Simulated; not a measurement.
## glassy 91GeO2-6Al2O3-3Sc2O3 (mol %): a classical model handed to DFT

How the cell was made: 102 atoms (29 Ge, 4 Al, 2 Sc, 67 O) placed at random at 3.62 g/cm^3, melted at 4000 K for 10 ps at fixed volume with the Morse and Coulomb pair potential with partial charges (Pedone, Malavasi, Menziani, Cormack and Segre, J. Phys. Chem. B 110, 11780 (2006)). Quenched from 2500 K to 300 K at 50 K/ps and fixed volume, held 10 ps at zero pressure. It then ran for 0.18 ps of ab initio molecular dynamics with the program (PBE, PAW, plane waves); the last two thirds are averaged (121 frames, mean temperature 650 K). Composition: Ge 28.4, Al 3.9, Sc 2.0, O 65.7 atom %, 102 atoms, 3.808 g/cm³.

The question is how far the functional moves the structure, and what X-rays and neutrons would then show.

The step of 1 fs has to resolve the fastest vibration, that of the lightest atoms and stiffest bonds. The volume is fixed, since the run is too short for a cell to find its own. One k-point, Γ, is the usual economy for a cell of this size.

input.yaml:

```yaml
crystal:
  lattice:
    - [11.37571, 0.0, 0.0]
    - [0.0, 11.37571, 0.0]
    - [0.0, 0.0, 11.37571]
  atoms:
    - { symbol: Ge, position: [0.34093, 0.95624, 0.92174] }
    - { symbol: Ge, position: [0.15472, 0.83314, 0.08995] }
    - { symbol: Ge, position: [0.16482, 0.7227, 0.60578] }
    - { symbol: Ge, position: [0.78186, 0.56571, 0.02488] }
[... 96 atom lines left out ...]
    - { symbol: O, position: [0.14931, 0.09813, 0.61284] }
    - { symbol: O, position: [0.82693, 0.24245, 0.87625] }
kpoints:
  mp_grid: { grid: [1, 1, 1] }
hamiltonian:
  xc: pbe
scf:
  occupations: { method: gaussian, width: 0.025 }
output:
  forces: true
md:
  timestep: 1.0
  n_steps: 180
  ensemble: nve
  temperature: 300
  initial_velocities: maxwell_boltzmann
  seed: 9315
```

```console
$ dft run input.yaml --threads 4 --pin off --max-ram 8192MiB --backend cpu --events-out ev --progress --plain --runs-dir out
```

```text
Warning: md: disabling space-group detection — thermal motion breaks the input geometry's symmetry, so no spatial operation reduces the k-mesh or symmetrises the density; time reversal is kept, so that k and −k are [...]
Warning: RAYON_NUM_THREADS=4 ignored (pool sized by the plan → 4); use --threads N
Engine: dft, x86_64-unknown-linux-gnu
Pseudopotential: Ge, paw, valence charge 14, recommended cutoff 420 eV (normal), Ge.paw
Pseudopotential: Al, paw, valence charge 3, recommended cutoff 420 eV (normal), Al.paw
Pseudopotential: Sc, paw, valence charge 11, recommended cutoff 420 eV (normal), Sc.paw
Pseudopotential: O, paw, valence charge 6, recommended cutoff 420 eV (normal), O.paw
Functional definition: PBE
Crystal: 102 atoms, lattice volume = 1472.094 Å³
Basis set: ecut = 420 eV, 28671 PW (Γ), exchange–correlation on 160×160×160 points (8 copies of the dense FFT grid, shifted against one another)
Bands: 523, of which v1, the nominal top of the filled ones, is band 421 counted from 1 (420 counted from 0)
k-points: 1
[... other set-up lines, SCF lines and steps between those shown are left out ...]
md step     0: t =     0.00 fs  T =   300.0 K  F+E_penalty+E_count = -168989.10925724 eV  E_kin = 3.916578 eV  conserved = -168985.19267927 eV  (10 SCF iters)
md step    20: t =    20.00 fs  T =   717.1 K  F+E_penalty+E_count = -168994.56346024 eV  E_kin = 9.362031 eV  conserved = -168985.20142887 eV  (9 SCF iters)
md step    40: t =    40.00 fs  T =   535.1 K  F+E_penalty+E_count = -168992.18431295 eV  E_kin = 6.985806 eV  conserved = -168985.19850732 eV  (9 SCF iters)
md step    60: t =    60.00 fs  T =   640.9 K  F+E_penalty+E_count = -168993.56615235 eV  E_kin = 8.366916 eV  conserved = -168985.19923659 eV  (9 SCF iters)
md step    80: t =    80.00 fs  T =   719.6 K  F+E_penalty+E_count = -168994.59668567 eV  E_kin = 9.395185 eV  conserved = -168985.20150091 eV  (9 SCF iters)
md step   100: t =   100.00 fs  T =   606.7 K  F+E_penalty+E_count = -168993.12216467 eV  E_kin = 7.920187 eV  conserved = -168985.20197812 eV  (9 SCF iters)
md step   120: t =   120.00 fs  T =   704.0 K  F+E_penalty+E_count = -168994.39247456 eV  E_kin = 9.190985 eV  conserved = -168985.20148942 eV  (9 SCF iters)
md step   140: t =   140.00 fs  T =   629.6 K  F+E_penalty+E_count = -168993.41848575 eV  E_kin = 8.219851 eV  conserved = -168985.19863521 eV  (9 SCF iters)
md step   160: t =   160.00 fs  T =   642.2 K  F+E_penalty+E_count = -168993.58383867 eV  E_kin = 8.383981 eV  conserved = -168985.19985732 eV  (9 SCF iters)
md step   180: t =   180.00 fs  T =   640.7 K  F+E_penalty+E_count = -168993.56289985 eV  E_kin = 8.364513 eV  conserved = -168985.19838661 eV  (9 SCF iters)
[... last step's energies and forces left out ...]
--- MD trajectory: 180 steps, t = 0.0 → 180.0 fs ---
  final state: T = 640.7 K   F+E_penalty+E_count = -168993.56289985 eV   E_kin = 8.364513 eV
  conserved energy: peak-to-peak 1.093e-2 eV (1.072e-4 eV/atom) over 180.0 fs
```

Time and hardware: 28 min on 4 threads of Intel(R) Xeon(R) Platinum 8175M CPU @ 2.50GHz (Skylake/Cascade Lake), with other jobs on the host, peak memory 2.6 GiB.

S(Q) is the Faber–Ziman total, Σ ci cj fi fj (Sij − 1)/⟨f⟩² + 1. Below 4 Å⁻¹ the partials are summed on the cell's own reciprocal vectors (from 0.55 Å⁻¹) and folded with a Gaussian of σ = 0.12 Å⁻¹; above it they are transforms of g(r) out to 7.7 Å, tapered over the last 40 %. The fold lowers sharp peaks, and with so few vectors their positions are good to about 0.1 Å⁻¹. X-rays take neutral-atom form factors, neutrons coherent lengths (Ge 8.185, Al 3.449, Sc 12.1, O 5.8037 fm). G(r) = 4πrρ₀[g(r) − 1] carries the resolution of a Lorch-windowed transform up to 20 Å⁻¹. The patterns are simulated, not measured. The cell is small: beyond half the box only the part of each shell inside it is counted, and low-Q values rest on few vectors.

| pair | counted to (Å) | mean distance, DFT (Å) | neighbours, DFT |
| --- | --- | --- | --- |
| Ge–O | 2.60 | 1.83 | 4.27 |
| Al–O | 2.26 | 1.83 | 4.25 |
| O–O | 3.62 | 2.99 | 9.33 |
| Ge–Ge | 3.76 | 3.32 | 3.83 |
| Ge–Al | 3.90 | 3.28 | 0.78 |

Neighbours are of the second element around the first, counted to the first minimum of the DFT pair function.

```tsv
Q (Å⁻¹)	X-ray	neutron
1.0	-0.26	0.13
1.3	0.09	0.36
1.6	1.57	1.24
1.9	1.12	0.92
2.2	0.98	0.74
2.5	0.83	0.53
2.8	0.55	0.78
3.1	0.47	0.77
3.4	0.69	0.84
3.7	0.99	0.97
4.0	1.35	1.13
4.3	1.59	1.36
4.6	1.44	1.47
4.9	1.05	1.29
5.2	0.75	0.97
5.5	0.73	0.78
5.8	0.90	0.75
6.1	1.02	0.77
6.4	0.97	0.81
6.7	0.91	0.94
7.0	0.92	1.07
7.3	0.96	1.11
7.6	1.08	1.13
7.9	1.22	1.15
8.2	1.19	1.10
8.5	1.03	1.03
8.8	0.94	0.99
9.1	0.92	0.94
9.4	0.87	0.89
9.7	0.90	0.88
10.0	1.00	0.93
10.3	1.01	0.97
10.6	0.98	1.00
10.9	1.01	1.05
11.2	1.07	1.10
11.5	1.07	1.10
11.8	1.07	1.08
```

Maxima of G(r), r in Å (Å⁻²): X-ray: 1.79 (2.67), 3.29 (2.19), 4.47 (0.75), 5.73 (0.43), 6.39 (0.35); neutron: 1.79 (3.33), 2.94 (0.50), 4.45 (0.77), 5.74 (0.19).

Bonded neighbours (only these pairs count: cutoffs Ge–O 2.6 Å, Al–O 2.26 Å, Sc–O 2.72 Å): Ge: 4 73 %, 5 26 %, 6 0.7 %; Al: 4 75 %, 5 25 %; Sc: 5 60 %, 6 40 %; O: 2 73 %, 3 27 %. Bridging oxygens per network former of four or fewer bonds: Ge: Q3 13 %, Q4 87 %; Al: Q4 100 %. Oxygen by network formers bound (Si, B, P, Ge and Al count): one 4.2 %, two 81 %, three or more 15 %. O–Ge–O peak at 106°, O–Al–O peak at 106° and Ge–O–Ge peak at 128°. These counts come from 15 frames.

**Reading.** The run was started at 300 K and warmed, since the classical structure sheds energy on the DFT surface. Unlike atoms are nearest: the pair functions peak at 1.77 Å (Ge–O) and 2.87 Å (O–O). The ratio of these peaks, 1.62 (±0.04), compares with 1.73 for a triangle, 1.63 for a tetrahedron and 1.41 for an octahedron, and Ge has 4.3 anions. The weights that differ most between the probes (X-ray, neutron): Ge–Ge 0.35 and 0.13 and O–O 0.12 and 0.34. At 2.96 Å⁻¹ neutrons show a peak (0.82) where X-rays give 0.51: term by term, w(S − 1) with f = Z as a rough X-ray weight: O–O +0.20 against +0.07, Ge–Ge -0.05 against -0.15 and Sc–O +0.05 against +0.02 (neutron against X-ray). So short a run can't rebuild the bonding pattern of the start.

[Logs are printed without paths, hosts, clocks, repeated set-up lines and the standing remarks that a program may print on its own settings, such as how far it seeks lower states.]
